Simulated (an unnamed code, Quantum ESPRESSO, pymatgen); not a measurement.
# HfMo2: relaxed cells against the measured structure

A determination of HfMo2 (Metallofizika (Akad. Nauk Ukraiskoi SSR, Inst. Metallofiziki) 46 84 1973; from the Crystallography Open Database) has the symmetry Fd-3m by its coordinates and, in the standard setting, a = 7.5500 Å; the temperature isn't stated. Of 3 other database entries left by a screen for date, conditions and known doubts (one for each paper, copies merged, outliers from papers on other subjects dropped), 2 agree within 0.3 % on the edges; their volumes differ by -0.2 to +1.1 %. The edges are given to two decimals, so volume errors under about 0.2 % aren't resolved. The calculations give a static lattice, without the thermal and zero-point expansion that the measured cell holds, so a cell somewhat smaller than measured can be the better one. How near does each level of theory come, and at what cost?

Program: the unnamed code. Level of theory: plane-wave DFT, scalar-relativistic, without spin-orbit coupling; levels PBEsol, LDA, r2SCAN, r2SCAN+rVV10 and PBEsol-D3(BJ), program as each step says. Results are calculated unless marked as measured.

## Step 1: The starting structure

It takes space group Fd-3m (No. 227, cubic). Conventional cell: a = 7.550 Å, b = 7.550 Å, c = 7.550 Å, α = 90.00°, β = 90.00°, γ = 90.00°. Nearest to Hf lie 12 Mo at 3.13 Å and 4 Hf at 3.27 Å. Nearest to Mo lie 6 Mo at 2.67 Å and 6 Hf at 3.13 Å. Farther neighbours are not listed.

## Step 2: PBEsol, the base run

PBEsol is the base level; it sets the cell against which the other runs are read. The cutoff is 420 eV.

Input file input.yaml:

```yaml
crystal:
  lattice:
    - [0.0, 3.775, 3.775]
    - [3.775, 0.0, 3.775]
    - [3.775, 3.775, 0.0]
  atoms:
    - { symbol: Hf, position: [0.0, 0.0, 0.0] }
    - { symbol: Hf, position: [0.25, 0.25, 0.25] }
    - { symbol: Mo, position: [0.625, 0.625, 0.625] }
    - { symbol: Mo, position: [0.125, 0.625, 0.625] }
    - { symbol: Mo, position: [0.625, 0.625, 0.125] }
    - { symbol: Mo, position: [0.625, 0.125, 0.625] }
kpoints:
  mp_grid: { grid: [8, 8, 8] }
scf:
  occupations: { method: fermi_dirac, width: 0.05 }
hamiltonian:
  xc: pbesol
  pseudopotentials: { kind: paw, paw: { folder: soft_1 }, xc_functional: pbe }
relax:
  f_tol: 0.01
  max_steps: 60
  cell: { stress_tol: 0.02 }
output:
  forces: true
  stress: true
  write_density: true
  write_potential: true
  elf: true
  volumetric_format: npy
```

Started as:

```console
$ dft run input.yaml --threads 4 --pin off --max-ram 10240MiB --backend cpu --events-out ev --progress --plain --runs-dir out
```

Numbers of over 12 decimals in the logs are rounded to 6 here.

Log:

```text
Engine: dft, aarch64-unknown-linux-gnu
Pseudopotentials: kind: paw
Pseudopotential: Hf, paw, valence charge 26, recommended cutoff 420 eV (normal), soft_1/Hf.paw
Pseudopotential: Mo, paw, valence charge 14, recommended cutoff 420 eV (normal), soft_1/Mo.paw
Functional definition: PBEsol
  exchange = pbesol_x
  correlation = pbesol_c
Crystal: 6 atoms, lattice volume = 107.592 Å³
Basis set: ecut = 420 eV, 2085 PW (Γ), exchange–correlation on 72×72×72 points (8 copies of the dense FFT grid, shifted against one another)
Bands: 65, of which v1, the nominal top of the filled ones, is band 54 counted from 1 (53 counted from 0)
Symmetry: 48 space group operations
Space group: Fd-3m (ITA 227), of the structure as read, at distance tolerance 4.8e-5 Å
k-points: 29 of 512
Non-local potential: Hf, projectors of the file, l = 0: 3, l = 1: 2, l = 2: 2, l = 3: 3
Non-local potential: Mo, projectors of the file, l = 0: 3, l = 1: 2, l = 2: 2, l = 3: 1
PAW form: soft (Blöchl's): semilocal exchange-correlation on the pseudo side does not see the compensation charge
PAW frozen core: Hf, regenerated for the run's functional, and the local potential with it (the file was generated under x = pbe(κ = 0.804, μ = 0.219515), c = pbe(β = 0.066725))
PAW frozen core: Mo, regenerated for the run's functional, and the local potential with it (the file was generated under x = pbe(κ = 0.804, μ = 0.219515), c = pbe(β = 0.066725))
PAW one-centre angular grid: Hf, 590 points (default); XC on 64 Gauss nodes
PAW one-centre angular grid: Mo, 590 points (default); XC on 64 Gauss nodes
Initial density: superposition of atomic densities (chi_scale 0.1, normalization cell, long waves kept (reshape's long-wave potential 0.00 eV rms))
Initial wavefunctions: pseudopotential atomic-orbital guess
Functional: x = pbesol(κ = 0.804, μ = 0.123457), c = pbesol(β = 0.046)
SCF iter   1: F=—  HF=-50808.287706 eV  |F-HF|=—  |Δ(HF+E_count)|=         —  Δρ=2.13e-1  dr2=1.39e2  ethr=3.10e-3  ⟨swp⟩=4.9  Hψ=5507  notcnv=0  defer=5
preconditioner: auto → Kerker (q_TF=auto, 2.730 Å⁻¹)  [metal: Δε(μ)=0.029 eV  Ē_g=20.017 eV  σ=0.050 eV  W_gap=0.14  n_scr=26 (ndim 8)  ℏωp=35.1 eV  f_vac=0.000  D(μ)=4.30/eV (n_scr^D=26)]
SCF iter   2: F=—  HF=-50794.208946 eV  |F-HF|=—  |Δ(HF+E_count)|=    1.41e1  Δρ=1.15e-1  dr2=3.96e1  ethr=3.10e-3  ⟨swp⟩=3.0  Hψ=4096  notcnv=0  defer=66
SCF iter   3: F=—  HF=-50789.167394 eV  |F-HF|=—  |Δ(HF+E_count)|=    5.04e0  Δρ=2.21e-2  dr2=6.88e-1  ethr=3.10e-3  ⟨swp⟩=3.3  Hψ=4682  notcnv=0  defer=50
SCF iter   4: F=—  HF=-50788.570244 eV  |F-HF|=—  |Δ(HF+E_count)|=   5.97e-1  Δρ=1.44e-2  dr2=1.63e-1  ethr=6.37e-4  ⟨swp⟩=2.2  Hψ=4014  notcnv=0  defer=46
SCF iter   5: F=—  HF=-50788.553244 eV  |F-HF|=—  |Δ(HF+E_count)|=   1.70e-2  Δρ=3.19e-3  dr2=1.58e-2  ethr=1.50e-4  ⟨swp⟩=2.2  Hψ=3519  notcnv=0  defer=46
SCF iter   6: F=—  HF=-50788.549833 eV  |F-HF|=—  |Δ(HF+E_count)|=   3.41e-3  Δρ=1.15e-3  dr2=9.06e-4  ethr=1.47e-5  ⟨swp⟩=2.1  Hψ=3430  notcnv=0  defer=46
SCF iter   7: F=—  HF=-50788.549578 eV  |F-HF|=—  |Δ(HF+E_count)|=   2.55e-4  Δρ=1.65e-4  dr2=2.46e-5  ethr=8.39e-7  ⟨swp⟩=2.1  Hψ=2718  notcnv=0  defer=46
SCF iter   8: F=—  HF=-50788.549603 eV  |F-HF|=—  |Δ(HF+E_count)|=   2.45e-5  Δρ=1.02e-4  dr2=1.20e-5  ethr=2.28e-8  ⟨swp⟩=2.5  Hψ=3495  notcnv=0  defer=46
SCF iter   9: F=—  HF=-50788.549598 eV  |F-HF|=—  |Δ(HF+E_count)|=   4.74e-6  Δρ=3.44e-5  dr2=1.28e-6  ethr=1.11e-8  ⟨swp⟩=2.0  Hψ=2685  notcnv=0  defer=46
SCF iter  10: F=-50788.549597 eV  HF=-50788.549597 eV  |F-HF|=4.86e-9  |Δ(HF+E_count)|=   4.51e-7  Δρ=3.57e-6  dr2=1.04e-8  ethr=9.26e-11  ⟨swp⟩=8.0  Hψ=14843  notcnv=0
SCF 1 converged in 10 iterations: F = -50788.549597 eV  dr2 = 1.04e-8
  greatest PAW one-centre occupation: 0.999 electrons in one spin orbital (limit 2), on the Mo atom at site 5 (counted from 0), in its partial waves of l = 0
relax step   1: F+E_penalty+E_count = -50788.54959735 eV  Δ(F+E_penalty+E_count) = +0.000e0 eV  max|allowed force component| = 9.252e-18 eV/Å  Δτ_max = 0.0000 Å  P = -4.675 GPa  Ω = 107.592 Å³  (10 SCF iters, dr2 threshold 1.00e-7 eV, accepted)
[...]
relax step   2: F+E_penalty+E_count = -50788.44485414 eV  Δ(F+E_penalty+E_count) = +1.047e-1 eV  max|allowed force component| = 2.005e-17 eV/Å  Δτ_max = 0.0000 Å  P = +10.342 GPa  Ω = 100.540 Å³  energy of the carried Pulay correction = +1.585e-3 eV  (7 SCF iters, dr2 threshold 6.00e-7 eV, rejected (line search))
[...]
relax step   3: F+E_penalty+E_count = -50788.58651742 eV  Δ(F+E_penalty+E_count) = -3.692e-2 eV  max|allowed force component| = 5.744e-17 eV/Å  Δτ_max = 0.0000 Å  P = -0.320 GPa  Ω = 105.293 Å³  energy of the carried Pulay correction = +5.051e-4 eV  (10 SCF iters, accepted)
[...]
relax step   4: F+E_penalty+E_count = -50788.58671325 eV  Δ(F+E_penalty+E_count) = -1.958e-4 eV  max|allowed force component| = 3.778e-17 eV/Å  Δτ_max = 0.0000 Å  P = +0.011 GPa  Ω = 105.128 Å³  energy of the carried Pulay correction = +5.418e-4 eV  (6 SCF iters, dr2 threshold 2.56e-7 eV, accepted)
[...]
relax step   5: F+E_penalty+E_count = -50788.58616904 eV  Δ(F+E_penalty+E_count) = +5.442e-4 eV  max|allowed force component| = 3.392e-17 eV/Å  Δτ_max = 0.0000 Å  P = +0.012 GPa  Ω = 105.128 Å³  stress off target by 1.20e-2 GPa  SCF on the basis re-selected at this cell (its energy is not comparable with the rows above)  (6 SCF iters)
basis re-selected at this cell: Δ(F+E_penalty+E_count) = +5.442e-4 eV, ΔP = +0.001 GPa vs the last step (what re-selecting the basis moved, of the pressure what is left beyond the Pulay correction that the steps carried, after the strain that the cell walked since its last selection, with what the two solves' SCF thresholds leave and, on support functions, any second-order correction that the steps lacked; it is no m [...]
SCF converged after 6 iterations
Free energy (F): -50788.586169 eV
Harris-Foulkes:  -50788.586169 eV  (|F-HF|=1.46e-11)
Internal energy: -50788.570111 eV  (E = F + TS)
E sigma→0 (E₀):  -50788.578140 eV
Entropy (-TS):   -0.016058 eV (-2.676 meV/atom)
Fermi energy:    19.752459 eV
--- Per-component energies (eV) ---
  E_band       = -185.241234
  E_kinetic    = 2508.921343
  E_local      = -15920.942053  (includes V_loc(G=0)·N_el)
  E_nonlocal   = 734.302450
  E_hartree    = 7324.350903
  E_xc         = -1230.788509
  E_vxc        = -1387.073199  (∫ρ·V_xc dr)
  E_paw        = -27770.536777  (= ΣΔE_a)
  E_vpaw       = -769.152094  (= ΣTr[D̂ρ^β])
  E_aug_tail   = 0.000393  (compensation charges beyond the density's cutoff)
  E_ewald      = -16437.217172
  E_core_change = 3.339312  (= ΣΔE_core)
  E_smearing   = -0.016058  (= −TS)
  E_closure    = 0.000000  (closes the sum)
  Σ components = -50788.586169   (vs F -50788.586169, Δ=0.00e0)
--- Forces (eV/Å), atoms counted from 1 ---
  atom   1  Hf    -0.00000000    -0.00000000    -0.00000000
  atom   2  Hf     0.00000000     0.00000000    -0.00000000
  atom   3  Mo     0.00000000    -0.00000000    -0.00000000
  atom   4  Mo     0.00000000    -0.00000000     0.00000000
  atom   5  Mo     0.00000000    -0.00000000    -0.00000000
  atom   6  Mo     0.00000000    -0.00000000    -0.00000000
  max |Σ_I F_I| component: 1.39e-17 eV/Å
--- Stress (GPa, compression-positive) ---
        0.012010       0.000000       0.000000
        0.000000       0.012010       0.000000
        0.000000       0.000000       0.012010
  P = ⅓ Tr σ = 0.0120 GPa (0.120 kbar)
--- Band table (eV; the first three rows and the last of 29) ---
  k-point 0: bands = [... 50 lower, 20.1588, 20.1588, 20.1588, 20.6533, 20.6533, 20.6533, 21.1924, 21.1924, ... 7 higher]
  k-point 1: bands = [... 50 lower, 19.7779, 19.9329, 19.9329, 20.6766, 20.7079, 20.7079, 21.1793, 21.1793, ... 7 higher]
  k-point 2: bands = [... 50 lower, 19.1052, 19.4642, 19.4642, 20.5391, 20.7781, 20.7781, 21.1305, 21.1305, ... 7 higher]
  k-point 28: bands = [... 50 lower, 18.7752, 18.7752, 18.8374, 18.8374, 19.5400, 19.5400, 20.3841, 20.3841, ... 7 higher]
--- Relaxed structure (4 steps of the walk, 3 accepted, 1 SCFs on fresh bases) ---
  F+E_penalty+E_count = -50788.58616904 eV   max|allowed force component| = 3.392e-17 eV/Å   (the final SCF, on the basis selected at the relaxed cell)
  cell:  # Å, volume = 105.1278 Å³
    - [0, 3.745955, 3.745955]
    - [3.745955, 0, 3.745955]
    - [3.745955, 3.745955, 0]
  atoms:
    - { symbol: Hf, position: [0, 0, 0] }
    - { symbol: Hf, position: [0.25, 0.25, 0.25] }
    - { symbol: Mo, position: [0.625, 0.625, 0.625] }
    - { symbol: Mo, position: [0.125, 0.625, 0.625] }
    - { symbol: Mo, position: [0.625, 0.625, 0.125] }
    - { symbol: Mo, position: [0.625, 0.125, 0.625] }
```

Wall time 16 s (4 threads of Arm Neoverse V2, shared host); peak memory 0.58 GiB; 61 s of CPU time.

The PAW files were generated with PBE; the program regenerates their frozen core and local potential for this functional.

Step by step:

| step | energy less that of the first step (eV) | largest force component (eV/Å) | pressure (GPa) | volume (Å³) |
| --- | --- | --- | --- | --- |
| 1 | 0.0000 | 0.0000 | -4.68 | 107.59 |
| 2 | 0.1047 | 0.0000 | 10.34 | 100.54 |
| 3 | -0.0369 | 0.0000 | -0.32 | 105.29 |
| 4 | -0.0371 | 0.0000 | 0.01 | 105.13 |
| 5* | -0.0366 | 0.0000 | 0.01 | 105.13 |

Relaxation steps marked * repeat the geometry before them on a plane-wave basis chosen anew for their cell, so energy and pressure can jump there. Relaxation step 2 was tried and not accepted.

The run keeps the 48 symmetry operations that it works with, so distortions that break them were not tested.

| conventional cell, symmetrised | before | after | change |
| --- | --- | --- | --- |
| a (Å) | 7.550 | 7.492 | -0.8 % |
| b (Å) | 7.550 | 7.492 | -0.8 % |
| c (Å) | 7.550 | 7.492 | -0.8 % |
| volume (Å³/atom) | 17.93 | 17.52 | -2.3 % |

Final coordinates:

```xyz
6
Lattice="0.0000 3.7460 3.7460 3.7460 0.0000 3.7460 3.7460 3.7460 0.0000" Properties=species:S:1:pos:R:3 pbc="T T T"
Hf    0.0000    0.0000    0.0000
Hf    1.8730    1.8730    1.8730
Mo    4.6824    4.6824    4.6824
Mo    4.6824    2.8095    2.8095
Mo    2.8095    2.8095    4.6824
Mo    2.8095    4.6824    2.8095
```

Conventional cell: a = 7.4919 Å (-0.77 %); volume 17.521 Å³ an atom.

PBEsol: volume error -2.3 %.

ELF in the ac plane of a cell with a along [110], b along [-110] and c along [001] of the cube at fractional y = 0.000, with atoms of Hf and Mo within 0.2 Å of it. It is the smooth field of the valence electrons, not physical close to the nuclei.

Values, 11 rows by 16 columns, each cell a mean:
```
0.37 0.38 0.30 0.27 0.28 0.27 0.37 0.38 0.37 0.38 0.30 0.27 0.28 0.27 0.37 0.38
0.31 0.45 0.27 0.41 0.49 0.25 0.44 0.34 0.31 0.45 0.27 0.41 0.49 0.25 0.44 0.34
0.45 0.45 0.26 0.78 0.83 0.38 0.37 0.46 0.45 0.45 0.26 0.78 0.83 0.38 0.37 0.46
0.27 0.28 0.18 0.57 0.65 0.23 0.26 0.27 0.27 0.28 0.18 0.57 0.65 0.23 0.26 0.27
0.64 0.24 0.25 0.27 0.26 0.28 0.17 0.56 0.64 0.24 0.25 0.27 0.26 0.28 0.17 0.56
0.83 0.38 0.37 0.47 0.45 0.45 0.27 0.78 0.83 0.38 0.37 0.47 0.45 0.45 0.27 0.78
0.49 0.24 0.45 0.34 0.31 0.45 0.27 0.43 0.49 0.24 0.45 0.34 0.31 0.45 0.27 0.43
0.28 0.28 0.38 0.37 0.38 0.39 0.30 0.26 0.28 0.28 0.38 0.37 0.38 0.39 0.30 0.26
0.33 0.45 0.50 0.34 0.34 0.45 0.50 0.34 0.33 0.45 0.50 0.34 0.34 0.45 0.50 0.34
0.32 0.63 0.60 0.41 0.32 0.63 0.60 0.41 0.32 0.63 0.60 0.41 0.32 0.63 0.60 0.41
0.35 0.46 0.51 0.32 0.34 0.46 0.51 0.32 0.35 0.46 0.51 0.32 0.34 0.46 0.51 0.32
```
Columns run along a (10.6 Å), rows up along c (7.5 Å), edges of the conventional cell, whose origin can differ from the input's. Atoms in or near the plane, at fractional coordinates: Hf at (0.00, 0.50), Hf at (0.50, 0.50), Hf at (0.25, 0.75), Hf at (0.75, 0.75), Mo at (0.12, 0.12), Mo at (0.62, 0.12), Mo at (0.38, 0.12), Mo at (0.88, 0.12).

Valence density in the ac plane of a cell with a along [110], b along [-110] and c along [001] of the cube at fractional y = 0.000, with atoms of Hf and Mo within 0.2 Å of it. It is the smooth field of the valence electrons, not physical close to the nuclei.

Values in e/Å³, 11 rows by 16 columns, each cell a mean:
```
 0  0  0  0  0  0  0  0  0  0  0  0  0  0  0  0
 0  0  0  2  3  0  0  0  0  0  0  2  3  0  0  0
 0  0  1 18 28  1  0  0  0  0  1 18 28  1  0  0
 0  0  0  5  8  1  0  0  0  0  0  5  8  1  0  0
 7  1  0  0  0  0  0  5  7  1  0  0  0  0  0  5
29  1  0  0  0  0  1 18 29  1  0  0  0  0  1 18
 3  0  0  0  0  0  0  2  3  0  0  0  0  0  0  2
 0  0  0  0  0  0  0  0  0  0  0  0  0  0  0  0
 0  2  2  1  0  2  2  1  0  2  2  1  0  2  2  1
 1  5  6  1  1  5  6  1  1  5  6  1  1  5  6  1
 0  2  3  1  0  2  3  1  0  2  3  1  0  2  3  1
```
Columns run along a (10.6 Å), rows up along c (7.5 Å), edges of the conventional cell, whose origin can differ from the input's. Atoms in or near the plane, at fractional coordinates: Hf at (0.00, 0.50), Hf at (0.50, 0.50), Hf at (0.25, 0.75), Hf at (0.75, 0.75), Mo at (0.12, 0.12), Mo at (0.62, 0.12), Mo at (0.38, 0.12), Mo at (0.88, 0.12).

## Step 3: LDA

LDA binds too strongly as a rule, so it should give a small cell.

Edit input.yaml of step 2 so:

```diff
@@ -17,3 +17,3 @@
 hamiltonian:
-  xc: pbesol
+  xc: lda
   pseudopotentials: { kind: paw, paw: { folder: soft_1 }, xc_functional: pbe }
@@ -26,5 +26 @@
   stress: true
-  write_density: true
-  write_potential: true
-  elf: true
-  volumetric_format: npy
```

Log:

```text
[...]
Crystal: 6 atoms, lattice volume = 107.592 Å³
Basis set: ecut = 420 eV, 2085 PW (Γ)
Bands: 65, of which v1, the nominal top of the filled ones, is band 54 counted from 1 (53 counted from 0)
Symmetry: 48 space group operations
[...]
k-points: 29 of 512
[...]
cell:  # Å, volume = 102.9020 Å³
    - [0, 3.719329, 3.719329]
    - [3.719329, 0, 3.719329]
    - [3.719329, 3.719329, 0]
  atoms:
    - { symbol: Hf, position: [0, 0, 0] }
    - { symbol: Hf, position: [0.250000, 0.250000, 0.250000] }
    - { symbol: Mo, position: [0.625, 0.625, 0.625] }
    - { symbol: Mo, position: [0.125, 0.625, 0.625] }
    - { symbol: Mo, position: [0.625, 0.625, 0.125] }
    - { symbol: Mo, position: [0.625, 0.125, 0.625] }
[key lines of the parts left out:]
SCF converged after 6 iterations
Free energy (F): -50327.470708 eV
Fermi energy:    20.102348 eV
P = ⅓ Tr σ = -0.0009 GPa (-0.009 kbar)
```

Elapsed: 17 s, on 4 threads; peak memory 0.55 GiB; 64 s of CPU time.

Conventional cell: a = 7.4387 Å (-1.47 %); volume 17.150 Å³ an atom.

LDA: volume error -4.4 %, against -2.3 % for PBEsol; the edges move by 0.71 % at most.

## Step 4: PBEsol, fixed cell

Holding the measured cell shows how hard the functional pushes on it.

Edit input.yaml of step 3 so:

```diff
@@ -17,3 +17,3 @@
 hamiltonian:
-  xc: lda
+  xc: pbesol
   pseudopotentials: { kind: paw, paw: { folder: soft_1 }, xc_functional: pbe }
@@ -22,3 +22,2 @@
   max_steps: 60
-  cell: { stress_tol: 0.02 }
 output:
```

Log:

```text
[...]
--- Relaxed structure (1 steps of the walk, 1 accepted, 0 SCFs on fresh bases) ---
  F+E_penalty+E_count = -50788.54959734 eV   max|allowed force component| = 1.195e-17 eV/Å
  atoms:
    - { symbol: Hf, position: [0.0, 0.0, 0.0] }
    - { symbol: Hf, position: [0.25, 0.25, 0.25] }
    - { symbol: Mo, position: [0.625, 0.625, 0.625] }
    - { symbol: Mo, position: [0.125, 0.625, 0.625] }
    - { symbol: Mo, position: [0.625, 0.625, 0.125] }
    - { symbol: Mo, position: [0.625, 0.125, 0.625] }
[key lines of the parts left out:]
SCF converged after 10 iterations
Free energy (F): -50788.549597 eV
Fermi energy:    19.221720 eV
P = ⅓ Tr σ = -4.6751 GPa (-46.751 kbar)
```

Run time: 4.4 s. Hardware: 4 threads; peak memory 0.57 GiB; 16 s of CPU time.

Fixed cell: the pressure is -4.7 GPa, so this level wants a smaller cell.

## Step 5: r2SCAN

One rung up, r2SCAN tells covalent, metallic and weak bonds apart. The cutoff is 500 eV.

Edit input.yaml of step 4 so:

```diff
@@ -17,4 +17,4 @@
 hamiltonian:
-  xc: pbesol
-  pseudopotentials: { kind: paw, paw: { folder: soft_1 }, xc_functional: pbe }
+  xc: r2scan
+  pseudopotentials: { kind: paw, paw: { folder: soft_1 } }
 relax:
@@ -22,2 +22,3 @@
   max_steps: 60
+  cell: { stress_tol: 0.02 }
 output:
```

Log:

```text
[...]
Crystal: 6 atoms, lattice volume = 107.592 Å³
Basis set: ecut = 500 eV, 2733 PW (Γ), exchange–correlation on 160×160×160 points (64 copies of the dense FFT grid, shifted against one another)
Bands: 65, of which v1, the nominal top of the filled ones, is band 54 counted from 1 (53 counted from 0)
Symmetry: 48 space group operations
[...]
k-points: 29 of 512
[...]
cell:  # Å, volume = 107.4270 Å³
    - [0.0, 3.773067, 3.773067]
    - [3.773067, 0, 3.773067]
    - [3.773067, 3.773067, 0]
  atoms:
    - { symbol: Hf, position: [0, 0, 0] }
    - { symbol: Hf, position: [0.25, 0.25, 0.25] }
    - { symbol: Mo, position: [0.625, 0.625, 0.625] }
    - { symbol: Mo, position: [0.125, 0.625, 0.625] }
    - { symbol: Mo, position: [0.625, 0.625, 0.125] }
    - { symbol: Mo, position: [0.625, 0.125, 0.625] }
[key lines of the parts left out:]
SCF converged after 4 iterations
Free energy (F): -51339.115383 eV
Fermi energy:    19.317989 eV
P = ⅓ Tr σ = -0.0016 GPa (-0.016 kbar)
```

Run time: 22 s. Hardware: 4 threads; peak memory 0.85 GiB.

The PAW files were generated with PBE; the program regenerates their frozen core for this functional.

Conventional cell: a = 7.5461 Å (-0.05 %); volume 17.904 Å³ an atom.

r2SCAN: volume error -0.2 %, against -2.3 % for PBEsol; the edges move by 0.72 % at most.

[end of part 1 of 2]

[Logs are printed without paths, hosts, clocks, repeated set-up lines and the standing remarks that a program may print on its own settings, such as how far it seeks lower states.]

[Hosts, paths, dates, database ids (printed as entryN), source tags and the programs' standing remarks are cut or masked in the printed files.]

[Quantum ESPRESSO's closing line is left out.]

[This study's Quantum ESPRESSO runs used version 7.5.]
